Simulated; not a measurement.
## Zn_Si in SiO2 (P3_121), charge +1

One charge state (+1) of a substitutional impurity in SiO2 (P3_121), run in a cell of 72 host atoms with 1 Si taken out and 1 Zn put in.

Main program and level: unnamed code; plane-wave PAW DFT, r2SCAN; relaxation and single points of a defect supercell at fixed charge in a uniform background.

### 1. Set-up

The cell holds 72 atoms: 23 Si, 48 O and 1 Zn. Its edges and angles: a = 9.842 Å, b = 9.842 Å, c = 10.833 Å, α = 90.0°, β = 90.0°, γ = 120.0°. It derives from SiO2 (space group P3_121). Nearest the centre at fractional (0.266, 0.266, 0.500): Zn10 at 0.00 Å, O9 at 1.61 Å, O14 at 1.61 Å, O16 at 1.62 Å, O4 at 1.62 Å, Si30 at 3.06 Å, Si38 at 3.06 Å, Si12 at 3.06 Å. The cell carries charge +1.

Coordinates:

```xyz
72
Lattice="9.8422 0.0000 0.0000 -4.9211 8.5236 0.0000 0.0000 0.0000 10.8331" Properties=species:S:1:pos:R:3 pbc="T T T"
Si    1.3066    2.2631    0.0000
Si   -1.1539    1.9987    3.6110
Si    2.3079    0.0000    1.8055
O     0.3072    1.7610    4.2497
O     0.7818    3.6474    0.6387
O    -1.0891    3.1152    2.4442
O     1.3715    1.1466    1.1668
O     3.2424    0.6144    2.9723
O     2.7678    2.5008    4.7778
Zn    1.3066    2.2631    5.4165
Si   -1.1539    1.9987    9.0276
Si    2.3079    0.0000    7.2220
O     0.3072    1.7610    9.6663
O     0.7818    3.6474    6.0552
O    -1.0891    3.1152    7.8608
O     1.3715    1.1466    6.5833
O     3.2424    0.6144    8.3889
O     2.7678    2.5008   10.1944
Si   -1.1539    6.5249    0.0000
Si   -3.6145    6.2605    3.6110
Si   -0.1527    4.2618    1.8055
O    -2.1533    6.0228    4.2497
O    -1.6787    7.9092    0.6387
O    -3.5496    7.3770    2.4442
O    -1.0891    5.4084    1.1668
O     0.7818    4.8762    2.9723
O     0.3072    6.7626    4.7778
Si   -1.1539    6.5249    5.4165
Si   -3.6145    6.2605    9.0276
Si   -0.1527    4.2618    7.2220
O    -2.1533    6.0228    9.6663
O    -1.6787    7.9092    6.0552
O    -3.5496    7.3770    7.8608
O    -1.0891    5.4084    6.5833
O     0.7818    4.8762    8.3889
O     0.3072    6.7626   10.1944
Si    6.2277    2.2631    0.0000
Si    3.7672    1.9987    3.6110
Si    7.2290    0.0000    1.8055
O     5.2283    1.7610    4.2497
O     5.7029    3.6474    0.6387
O     3.8320    3.1152    2.4442
O     6.2926    1.1466    1.1668
O     8.1635    0.6144    2.9723
O     7.6889    2.5008    4.7778
Si    6.2277    2.2631    5.4165
Si    3.7672    1.9987    9.0276
Si    7.2290    0.0000    7.2220
O     5.2283    1.7610    9.6663
O     5.7029    3.6474    6.0552
O     3.8320    3.1152    7.8608
O     6.2926    1.1466    6.5833
O     8.1635    0.6144    8.3889
O     7.6889    2.5008   10.1944
Si    3.7672    6.5249    0.0000
Si    1.3066    6.2605    3.6110
Si    4.7684    4.2618    1.8055
O     2.7678    6.0228    4.2497
O     3.2424    7.9092    0.6387
O     1.3715    7.3770    2.4442
O     3.8320    5.4084    1.1668
O     5.7029    4.8762    2.9723
O     5.2283    6.7626    4.7778
Si    3.7672    6.5249    5.4165
Si    1.3066    6.2605    9.0276
Si    4.7684    4.2618    7.2220
O     2.7678    6.0228    9.6663
O     3.2424    7.9092    6.0552
O     1.3715    7.3770    7.8608
O     3.8320    5.4084    6.5833
O     5.7029    4.8762    8.3889
O     5.2283    6.7626   10.1944
```

Known beforehand: the electronic dielectric constant, (2.49, 2.49, 2.52), and the static one, (4.64, 4.64, 4.86), computed on the host (DFPT, PBEsol, on the r2SCAN cell), and a cell off the functional's own equilibrium shifts the ionic part.

The cell's shortest repeat is 9.8 Å.

The run is spin-polarised, with the moment locked to 1 μB.

### 2. Geometry, r2SCAN

Each atom starts 0.05 Å or so off its site in a random direction: a symmetric start keeps its symmetry, and would miss off-centre moves and Jahn–Teller distortions. Forces are taken at one point at (¼, ¼, ¼). The cell holds 1 electron fewer than the neutral one, with a uniform background that keeps it neutral on the whole. The electron count is odd, so at least one spin is unpaired; this run locks the moment at 1 μB.

Contents of qp1_M1.relax/input.yaml:

```yaml
crystal:
  lattice:
    - [4.92110207, 0.0, 0.0]
    - [-2.46055103, 4.2617994, 0.0]
    - [0.0, 0.0, 5.41653476]
  atoms:
    - { symbol: Si, position: [0.53102872, 0.53102872, 0.0] }
    - { symbol: Si, position: [0.0, 0.46897128, 0.66666667] }
    - { symbol: Si, position: [0.46897128, 0.0, 0.33333333] }
    - { symbol: O, position: [0.26903805, 0.413213, 0.78458424] }
    - { symbol: O, position: [0.586787, 0.85582505, 0.11791757] }
    - { symbol: O, position: [0.14417495, 0.73096195, 0.4512509] }
    - { symbol: O, position: [0.413213, 0.26903805, 0.21541576] }
    - { symbol: O, position: [0.73096195, 0.14417495, 0.5487491] }
    - { symbol: O, position: [0.85582505, 0.586787, 0.88208243] }
  supercell: [2, 2, 2]
  defects: [{ substitution: { at: 9, symbol: Zn } }]
total_charge: 1
basis:
  ecutwfc: 500
  xc_grid: 2
hamiltonian:
  xc: r2scan
  pseudopotentials: { kind: paw, paw: { folder: soft_1 } }
kpoints:
  mp_grid: { grid: [1, 1, 1], shift: [0.25, 0.25, 0.25] }
magnetization:
  spin_polarized: true
  initial_magnetization: 1
  spin_locking: { lock_magnetization: hard }
scf:
  occupations: { method: fixed }
  max_iter: 100
output:
  forces: true
  charged_corrections: { epsilon: [2.49, 2.49, 2.52], static_epsilon: [4.64, 4.64, 4.86] }
relax:
  f_tol: 0.02
  max_steps: 80
  random_displacement: { amplitude: 0.05, seed: 6931 }
checkpoint:
  write: "../qp1_M1.relax.run"
  compress: false
  write_wavefunctions: true
  write_every: 100000
```

Started as:

```console
$ dft run input.yaml --threads 4 --pin off --max-ram 15073MiB --backend cpu --events-out ev --progress --plain --runs-dir out
```

Numbers of over 12 decimals in the logs are rounded to 6 here.

The program printed:

```text
[... repeated set-up lines and file paths are left out, and long positions are rounded to six places ...]
Warning: This run holds its total moment fixed (magnetization.spin_locking.lock_magnetization: hard) and mixes its density by anderson or broyden (scf.mixing.algorithm, typed or taken by auto). [...]
Engine: dft, x86_64-unknown-linux-gnu
Pseudopotentials: kind: paw
Pseudopotential: Si, paw, valence charge 4, recommended cutoff 500 eV (meta_gga), soft_1/Si.paw
Pseudopotential: O, paw, valence charge 6, recommended cutoff 500 eV (meta_gga), soft_1/O.paw
Pseudopotential: Zn, paw, valence charge 12, recommended cutoff 500 eV (meta_gga), soft_1/Zn.paw
Functional definition: r2SCAN
  parameter k0 = 0.174
  parameter k1 = 0.065
  parameter a1 = 4.9479
  exchange = r2scan_x(k0 = k0, k1 = k1, a1 = a1)
  correlation = r2scan_c
Crystal: 72 atoms, lattice volume = 908.797 Å³
Basis set: ecut = 500 eV, 23025 PW (Γ), exchange–correlation on 144×144×160 points (8 copies of the dense FFT grid, shifted against one another)
Bands: 268, of which v1, the nominal top of the filled ones, is band 196 counted from 1 (195 counted from 0)
Symmetry: 1 space group operations
k-points: 1
Non-local potential: Si, projectors of the file, l = 0: 2, l = 1: 2, l = 2: 1
Non-local potential: O, projectors of the file, l = 0: 2, l = 1: 2, l = 2: 1
Non-local potential: Zn, projectors of the file, l = 0: 2, l = 1: 2, l = 2: 3, l = 3: 1
PAW form: soft (Blöchl's): semilocal exchange-correlation on the pseudo side does not see the compensation charge
PAW frozen core: Si, regenerated for the run's functional (the file was generated under x = pbe(κ = 0.804, μ = 0.219515), c = pbe(β = 0.066725))
PAW frozen core: O, regenerated for the run's functional (the file was generated under x = pbe(κ = 0.804, μ = 0.219515), c = pbe(β = 0.066725))
PAW frozen core: Zn, regenerated for the run's functional (the file was generated under x = pbe(κ = 0.804, μ = 0.219515), c = pbe(β = 0.066725))
PAW one-centre angular grid: Si, 302 points (default); XC on 160 Gauss nodes
PAW one-centre angular grid: O, 302 points (default); XC on 160 Gauss nodes
PAW one-centre angular grid: Zn, 590 points (default); XC on 160 Gauss nodes
Initial density: superposition of atomic densities (chi_scale 0.1, normalization cell, long waves kept (reshape's long-wave potential 0.41 eV rms))
Starting moments: Σ|m| = 1 μB on 72 of 72 sites
Initial wavefunctions: pseudopotential atomic-orbital guess
Functional: x = r2scan, c = r2scan; τ floored in thin density (d = 2e-4 eV/Å³)
SCF iter   1: F=—  HF=-45429.170518 eV  |F-HF|=—  |Δ(HF+E_count)|=         —  Δρ=6.87e-2 (↑6.87e-2 ↓6.85e-2)  dr2=1.76e2  dr2_τ=4.00e0  dr2_m=8.25e-2  M=1.000 μB ∫|m|=1.021 μB  β_m=1.20  ethr=3.10e-3  ⟨swp⟩=5.0  Hψ=1944  notcnv=0  defer=140
preconditioner: auto → Resta (q_TF=auto, 2.371 Å⁻¹)  ε∞=2.6  [insulator: Δε(μ)=0.049 eV  Ē_g=19.149 eV  n_scr=212 (ndim 8)  ℏωp=24.4 eV  f_vac=0.006  ε∞_Penn≈2.6]
spin=Collinear: Resta preconditioning applied to the charge; magnetization (m = ρ↑ − ρ↓) channel mixes plain (no charge-response kernel on spin).
SCF iter   2: F=—  HF=-45398.122723 eV  |F-HF|=—  |Δ(HF+E_count)|=    3.10e1  Δρ=3.80e-2 (↑3.40e-2 ↓3.80e-2)  dr2=4.39e1  dr2_τ=6.18e-1  dr2_m=4.48e-1  M=1.000 μB ∫|m|=1.257 μB  β_m=1.20  ethr=3.10e-3  ⟨swp⟩=5.0  Hψ=956  notcnv=0  defer=141  κ⁻¹=1.0e0(r=1)
SCF iter   3: F=—  HF=-45393.996720 eV  |F-HF|=—  |Δ(HF+E_count)|=    4.13e0  Δρ=2.17e-2 (↑2.03e-2 ↓2.17e-2)  dr2=1.28e1  dr2_τ=2.14e-1  dr2_m=1.13e-1  M=1.000 μB ∫|m|=1.488 μB  β_m=1.20  ethr=3.10e-3  ⟨swp⟩=2.5  Hψ=880  notcnv=0  defer=141  κ⁻¹=2.1e-1(r=2)
SCF iter   4: F=—  HF=-45394.447562 eV  |F-HF|=—  |Δ(HF+E_count)|=   4.51e-1  Δρ=1.63e-2 (↑1.53e-2 ↓1.63e-2)  dr2=6.71e0  dr2_τ=1.38e-1  dr2_m=9.51e-2  M=1.000 μB ∫|m|=1.358 μB  β_m=1.20  ethr=3.10e-3  ⟨swp⟩=2.5  Hψ=866  notcnv=0  defer=141  κ⁻¹=9.4e-2(r=3)
SCF iter   5: F=—  HF=-45394.726494 eV  |F-HF|=—  |Δ(HF+E_count)|=   2.79e-1  Δρ=1.30e-2 (↑1.30e-2 ↓1.17e-2)  dr2=3.14e0  dr2_τ=6.15e-2  dr2_m=2.19e-1  M=1.000 μB ∫|m|=2.361 μB  β_m=1.20  ethr=1.72e-3  ⟨swp⟩=2.0  Hψ=406  notcnv=0  defer=141  κ⁻¹=1.7e-2(r=4)
SCF iter   6: F=—  HF=-45394.727466 eV  |F-HF|=—  |Δ(HF+E_count)|=   9.72e-4  Δρ=9.11e-3 (↑9.11e-3 ↓7.89e-3)  dr2=1.30e0  dr2_τ=2.56e-2  dr2_m=7.47e-2  M=1.000 μB ∫|m|=1.707 μB  β_m=1.20  ethr=8.03e-4  ⟨swp⟩=2.0  Hψ=406  notcnv=0  defer=141  κ⁻¹=6.8e-3(r=5)
SCF iter   7: F=—  HF=-45395.002037 eV  |F-HF|=—  |Δ(HF+E_count)|=   2.75e-1  Δρ=7.84e-3 (↑7.84e-3 ↓4.20e-3)  dr2=9.76e-1  dr2_τ=1.33e-2  dr2_m=1.05e-1  M=1.000 μB ∫|m|=2.434 μB  β_m=1.20  ethr=3.33e-4  ⟨swp⟩=2.0  Hψ=837  notcnv=0  defer=141  κ⁻¹=4.8e-3(r=6)
SCF iter   8: F=—  HF=-45395.091543 eV  |F-HF|=—  |Δ(HF+E_count)|=   8.95e-2  Δρ=7.11e-3 (↑7.11e-3 ↓2.05e-3)  dr2=8.79e-1  dr2_τ=1.08e-2  dr2_m=9.33e-2  M=1.000 μB ∫|m|=1.909 μB  β_m=1.20  ethr=2.50e-4  ⟨swp⟩=2.5  Hψ=409  notcnv=0  defer=141  κ⁻¹=2.0e-3(r=7)
SCF iter   9: F=—  HF=-45395.108872 eV  |F-HF|=—  |Δ(HF+E_count)|=   1.73e-2  Δρ=5.40e-3 (↑5.40e-3 ↓1.41e-3)  dr2=5.47e-1  dr2_τ=5.54e-3  dr2_m=4.59e-2  M=1.000 μB ∫|m|=2.046 μB  β_m=1.20  ethr=2.25e-4  ⟨swp⟩=2.0  Hψ=555  notcnv=0  defer=141  κ⁻¹=1.7e-4(r=8)
SCF iter  10: F=—  HF=-45395.102704 eV  |F-HF|=—  |Δ(HF+E_count)|=   6.17e-3  Δρ=3.54e-3 (↑3.54e-3 ↓1.25e-3)  dr2=2.40e-1  dr2_τ=2.19e-3  dr2_m=1.89e-2  M=1.000 μB ∫|m|=2.124 μB  β_m=1.20  ethr=1.40e-4  ⟨swp⟩=2.0  Hψ=405  notcnv=0  defer=140  κ⁻¹=1.8e-4(r=8)
SCF iter  11: F=—  HF=-45395.121132 eV  |F-HF|=—  |Δ(HF+E_count)|=   1.84e-2  Δρ=3.04e-3 (↑3.04e-3 ↓8.17e-4)  dr2=1.57e-1  dr2_τ=2.00e-3  dr2_m=1.91e-2  M=1.000 μB ∫|m|=2.391 μB  β_m=1.20  ethr=6.14e-5  ⟨swp⟩=2.0  Hψ=502  notcnv=0  defer=141  κ⁻¹=1.3e-4(r=8)
SCF iter  12: F=—  HF=-45395.121573 eV  |F-HF|=—  |Δ(HF+E_count)|=   4.41e-4  Δρ=1.31e-3 (↑1.31e-3 ↓7.50e-4)  dr2=3.00e-2  dr2_τ=3.08e-4  dr2_m=2.50e-3  M=1.000 μB ∫|m|=2.223 μB  β_m=1.20  ethr=4.00e-5  ⟨swp⟩=1.0  Hψ=402  notcnv=0  defer=140  κ⁻¹=1.8e-4(r=8)
SCF iter  13: F=—  HF=-45395.133853 eV  |F-HF|=—  |Δ(HF+E_count)|=   1.23e-2  Δρ=1.82e-3 (↑1.82e-3 ↓4.26e-4)  dr2=5.25e-2  dr2_τ=6.20e-4  dr2_m=6.37e-3  M=1.000 μB ∫|m|=2.226 μB  β_m=1.20  ethr=7.67e-6  ⟨swp⟩=3.0  Hψ=602  notcnv=0  defer=141  κ⁻¹=1.7e-4(r=8)
SCF iter  14: F=—  HF=-45395.139614 eV  |F-HF|=—  |Δ(HF+E_count)|=   5.76e-3  Δρ=1.62e-3 (↑1.62e-3 ↓2.83e-4)  dr2=4.24e-2  dr2_τ=4.75e-4  dr2_m=5.32e-3  M=1.000 μB ∫|m|=2.250 μB  β_m=1.20  ethr=7.67e-6  ⟨swp⟩=2.5  Hψ=750  notcnv=0  defer=141  κ⁻¹=8.7e-5(r=8)
[...]
SCF iter   7: F=—  HF=-45401.677729 eV  |F-HF|=—  |Δ(HF+E_count)|=   8.11e-6  Δρ=4.36e-5 (↑3.35e-5 ↓4.36e-5)  dr2=2.76e-5  dr2_τ=6.67e-7  dr2_m=1.79e-6  M=1.000 μB ∫|m|=3.226 μB  β_m=1.20  ethr=4.49e-8  ⟨swp⟩=2.0  Hψ=437  notcnv=0  defer=130  κ⁻¹=1.8e-4(r=6)
SCF iter   8: F=—  HF=-45401.678471 eV  |F-HF|=—  |Δ(HF+E_count)|=   7.41e-4  Δρ=2.56e-5 (↑2.19e-5 ↓2.56e-5)  dr2=1.08e-5  dr2_τ=1.54e-7  dr2_m=1.18e-7  M=1.000 μB ∫|m|=3.226 μB  β_m=1.20  ethr=7.07e-9  ⟨swp⟩=2.0  Hψ=508  notcnv=0  defer=130  κ⁻¹=4.5e-5(r=7)
SCF iter   9: F=—  HF=-45401.678474 eV  |F-HF|=—  |Δ(HF+E_count)|=   3.66e-6  Δρ=1.54e-5 (↑1.08e-5 ↓1.54e-5)  dr2=3.13e-6  dr2_τ=6.83e-8  dr2_m=2.25e-7  M=1.000 μB ∫|m|=3.226 μB  β_m=1.20  ethr=2.76e-9  ⟨swp⟩=2.0  Hψ=746  notcnv=0  defer=130  κ⁻¹=1.5e-5(r=8)
SCF iter  10: F=—  HF=-45401.678475 eV  |F-HF|=—  |Δ(HF+E_count)|=   1.26e-6  Δρ=1.32e-5 (↑6.36e-6 ↓1.32e-5)  dr2=2.47e-6  dr2_τ=2.81e-8  dr2_m=1.86e-7  M=1.000 μB ∫|m|=3.226 μB  β_m=1.20  ethr=8.00e-10  ⟨swp⟩=2.0  Hψ=728  notcnv=0  defer=130  κ⁻¹=5.1e-6(r=8)
SCF iter  11: F=—  HF=-45401.678476 eV  |F-HF|=—  |Δ(HF+E_count)|=   4.11e-7  Δρ=7.24e-6 (↑4.54e-6 ↓7.24e-6)  dr2=5.69e-7  dr2_τ=5.08e-9  dr2_m=3.05e-8  M=1.000 μB ∫|m|=3.226 μB  β_m=1.20  ethr=6.30e-10  ⟨swp⟩=2.0  Hψ=685  notcnv=0  defer=130  κ⁻¹=2.3e-6(r=8)
SCF iter  12: F=—  HF=-45401.678476 eV  |F-HF|=—  |Δ(HF+E_count)|=   2.64e-7  Δρ=4.27e-6 (↑3.05e-6 ↓4.27e-6)  dr2=2.01e-7  dr2_τ=1.47e-9  dr2_m=5.18e-9  M=1.000 μB ∫|m|=3.226 μB  β_m=1.20  ethr=1.46e-10  ⟨swp⟩=2.0  Hψ=746  notcnv=0  defer=130  κ⁻¹=8.5e-7(r=8)
SCF iter  13: F=-45401.678476 eV  HF=-45401.678476 eV  |F-HF|=1.39e-8  |Δ(HF+E_count)|=   1.33e-7  Δρ=2.19e-6 (↑1.71e-6 ↓2.19e-6)  dr2=6.34e-8  dr2_τ=5.07e-10  dr2_m=1.39e-9  M=1.000 μB ∫|m|=3.226 μB  ethr=2.56e-11  ⟨swp⟩=4.0  Hψ=1583  notcnv=0
SCF 12 converged in 13 iterations: F = -45401.678476 eV  dr2 = 6.34e-8
relax step  12: F+E_penalty+E_count = -45401.67847629 eV  Δ(F+E_penalty+E_count) = -8.293e-4 eV  max|allowed force component| = 1.247e-2 eV/Å  Δτ_max = 0.0114 Å  (13 SCF iters, accepted)
NSCF: frozen V_eff on 1 k-points
the band table was solved once a step of the walk had ended and its energy, with any forces and stress, was formed, with the checks that follow a solve (2868 applications of the Hamiltonian). They found nothing against the state; [...]
iter 1 solved again at ethr=1.62e-11 eV; its pass at ethr=3.10e-3 eV (dr2=6.34e-8 eV) is discarded
SCF iter   1: F=—  HF=-45401.678476 eV  |F-HF|=—  |Δ(HF+E_count)|=         —  Δρ=2.19e-6 (↑1.71e-6 ↓2.19e-6)  dr2=6.34e-8  dr2_τ=5.08e-10  dr2_m=1.39e-9  M=1.000 μB ∫|m|=3.226 μB  β_m=1.20  ethr=1.62e-11  ⟨swp⟩=1.0  Hψ=1494  notcnv=0
SCF iter   2: F=-45401.678476 eV  HF=-45401.678476 eV  |F-HF|=1.23e-8  |Δ(HF+E_count)|=   1.07e-8  Δρ=1.83e-6 (↑1.33e-6 ↓1.83e-6)  dr2=4.11e-8  dr2_τ=2.46e-10  dr2_m=6.59e-10  M=1.000 μB ∫|m|=3.226 μB  ethr=1.62e-11  ⟨swp⟩=3.0  Hψ=1093  notcnv=0
SCF 13 converged in 2 iterations: F = -45401.678476 eV  dr2 = 4.11e-8
NSCF: frozen V_eff on 1 k-points
the band table was solved once a step of the walk had ended and its energy, with any forces and stress, was formed, with the checks that follow a solve (1880 applications of the Hamiltonian). They found nothing against the state; [...]
SCF converged after 2 iterations
Stability not checked: this state was not tested for a lower state beside it, because the mixer in use, unlike msr1, does not test its closes by its own steps (another_mixer; see scf.mixing.algorithm and scf.lower_state_search)
Magnetization: 1.0000 μB (196.0000 up, 195.0000 down)
Absolute magnetization: 3.2380 μB (∫|ρ↑−ρ↓|, with the PAW one-centre terms)
Spin contamination: 1.0071 ħ² per cell (⟨S²⟩ above its minimum at these occupations)
Per-site moments (μB) at R_I (Å): [(-0.000131629, 0.666161), (-0.00246732, 0.661202), (-0.00011125, 0.663752), [... 69 left out ...]
Free energy (F): -45401.678476 eV
Harris-Foulkes:  -45401.678476 eV  (|F-HF|=1.23e-8)
Internal energy: -45401.678476 eV  (E = F + TS)
E sigma→0 (E₀):  -45401.678476 eV
Fermi energy:    2.263779 (↑ 2.031033, ↓ 2.263779) eV
--- Per-component energies (eV) ---
  E_band       = -1942.752985
  E_kinetic    = 9466.491284
  E_local      = -25566.801409  (includes V_loc(G=0)·N_el)
  E_nonlocal   = 3797.918383
  E_hartree    = 9432.763341
  E_xc         = -4722.298979
  E_vxc        = -6199.444113  (∫ρ·V_xc dr)
  E_paw        = -21795.053169  (= ΣΔE_a)
  E_vpaw       = -2694.591944  (= ΣTr[D̂ρ^β])
  E_aug_tail   = 0.013602  (compensation charges beyond the density's cutoff)
  E_vtau       = 388.134214  (kinetic-family band-sum trace: ∫τ·v_τ [+ j·A + Jᵃ·Aᵃ] dr)
  E_ewald      = -16011.237776
  E_core_change = -3.473752  (= ΣΔE_core)
  E_smearing   = -0.000000  (= −TS)
  E_closure    = 0.000000  (closes the sum)
  E_deformation_potential = 11.832405  (in the stress; not in F)
  Σ components = -45401.678476   (vs F -45401.678476, Δ=0.00e0)
--- Forces (eV/Å), atoms counted from 1 ---
  atom   1  Si    -0.00096117    -0.00376384     0.00227841
  atom   2  Si     0.00109683     0.00423594     0.00777384
  [... 1 atom left out ...]
  atom   4  O      0.00740225    -0.00587314     0.00572466
  [... 4 atoms left out ...]
  atom   9  O      0.00524318    -0.00115928     0.00272236
  atom  10  Zn    -0.00810412    -0.00669213    -0.00027547
  [... 1 atom left out ...]
  atom  12  Si     0.01039869     0.00411208    -0.00324452
  [... 1 atom left out ...]
  atom  14  O      0.00041225    -0.00381936     0.00170805
  [... 1 atom left out ...]
  atom  16  O      0.00063268     0.01217856    -0.01001950
  [... 13 atoms left out ...]
  atom  30  Si    -0.00176824    -0.00072565     0.00251761
  [... 1 atom left out ...]
  atom  32  O     -0.00353809    -0.00354819     0.00245310
  [... 5 atoms left out ...]
  atom  38  Si     0.00415841    -0.01086697     0.00673863
  [... 34 atoms left out ...]
  max |Σ_I F_I| component: 1.92e-3 eV/Å
--- Charged-cell corrections in eV (Makov–Payne, q = +1.000 e, ε = [4.640, 4.640, 4.860]) ---
  F (periodic)     = -45401.678476  (uncorrected; the corrections below are reported, never added to it)
  E_corr1          = +0.447975  (monopole, q²α_M/2ε̄L, of the cell on which ε is isotropic)
  F Makov-Payne    = -45401.230502  (F + E_corr1; no measured alignment; for a localised charge, not one spread in a band: unchecked)
  no potential alignment in this run, which stands beside a crystal: run the host's input off dft write-host-input, and read the two finished runs by dft place-levels (neither reads a slab, a wire or a sheet, whose cell leaves a vacuum)
--- Band table (eV) ---
  k-point 0 ↑: bands = ["-18.2997", "-18.1283", "-17.9791", "-17.9492", [... 260 left out ...] "14.8586", "14.9313", "14.9803", "15.0066"]
  k-point 0 ↓: bands = ["-18.3256", "-18.1205", "-17.9745", "-17.9266", [... 260 left out ...] "14.8624", "14.9634", "14.9835", "15.0146"]
--- Relaxed structure (12 steps of the walk, 9 accepted, 0 SCFs on fresh bases) ---
  F+E_penalty+E_count = -45401.67847629 eV   max|allowed force component| = 1.247e-2 eV/Å
  atoms:
    - { symbol: Si, position: [0.272475, 0.272617, -0.000202] }
    - { symbol: Si, position: [-0.005533, 0.226106, 0.327270] }
    [... 1 atom left out ...]
    - { symbol: O, position: [0.134676, 0.194459, 0.370135] }
    [... 4 atoms left out ...]
    - { symbol: O, position: [0.474096, 0.317405, 0.435453] }
    - { symbol: Zn, position: [0.276153, 0.276927, 0.500099] }
    [... 1 atom left out ...]
    - { symbol: Si, position: [0.226058, -0.003592, 0.672486] }
    [... 1 atom left out ...]
    - { symbol: O, position: [0.317632, 0.476591, 0.563923] }
    [... 1 atom left out ...]
    - { symbol: O, position: [0.193681, 0.135906, 0.629962] }
    [... 13 atoms left out ...]
    - { symbol: Si, position: [0.227295, 0.517474, 0.675553] }
    [... 1 atom left out ...]
    - { symbol: O, position: [0.290224, 0.939490, 0.556780] }
    [... 5 atoms left out ...]
    - { symbol: Si, position: [0.515877, 0.227621, 0.324325] }
    [... 34 atoms left out ...]
```

It took 12 min on 4 threads of Intel Xeon Platinum 8259CL at 2.50GHz (Skylake/Cascade Lake), shared host; peak memory 3.8 GiB; 45 min of CPU time.

The steps of the relaxation:

| step | energy less that of the first step (eV) | largest force component (eV/Å) |
| --- | --- | --- |
| 1 | 0.0000 | 8.9519 |
| 2 | -3.7254 | 4.5360 |
| 3 | -5.9142 | 2.1109 |
| 4 | -6.3844 | 0.4049 |
| 5 | -6.4903 | 0.3332 |
| 6 | -6.3879 | 0.7500 |
| 7 | -6.5255 | 0.0629 |
| 8 | -6.5091 | 0.5280 |
| 9 | -6.5333 | 0.0563 |
| 10 | -6.5342 | 0.0558 |
| 11 | -6.5336 | 0.0586 |
| 12 | -6.5350 | 0.0125 |

Relaxation steps 6, 8, 11 were tried and not accepted.

The atoms that moved most (Å, from the sites as typed, ahead of the random displacement, the mean shift of all atoms taken out):

| atom | dx | dy | dz | length |
| --- | --- | --- | --- | --- |
| O14 | 0.003 | 0.413 | 0.056 | 0.417 |
| O9 | 0.341 | 0.203 | -0.059 | 0.401 |
| O16 | -0.130 | 0.010 | 0.243 | 0.276 |
| O4 | 0.066 | -0.105 | -0.238 | 0.268 |
| Si30 | -0.152 | 0.147 | 0.098 | 0.234 |
| Si38 | 0.194 | -0.060 | -0.096 | 0.225 |
| O34 | -0.149 | 0.102 | 0.038 | 0.185 |
| O40 | 0.155 | -0.083 | -0.036 | 0.179 |

The largest force component ends at 0.0125 eV/Å, within the tolerance of 0.02 eV/Å. The energy fell by 6.54 eV, counted from the randomly displaced start.

Neighbours of Zn10 at the end:

| atom | distance (Å) |
| --- | --- |
| O16 | 1.854 |
| O4 | 1.857 |
| O9 | 1.915 |
| O14 | 1.925 |
| Si12 | 3.161 |
| Si2 | 3.171 |
| Si38 | 3.252 |
| Si30 | 3.254 |

(Continued in part 2 of 2.)

[Logs are printed without paths, hosts, clocks, repeated set-up lines and the standing remarks that a program may print on its own settings, such as how far it seeks lower states.]

[Hosts, paths, dates, database ids (printed as entryN), source tags and the programs' standing remarks are cut or masked in the printed files.]

[A defect's name tells the site on which it was built; relaxed atoms can leave that site.]

[For some hosts the program warned that the k-mesh of the response run may be too coarse for force constants and the static dielectric constant; such warnings are not shown here.]
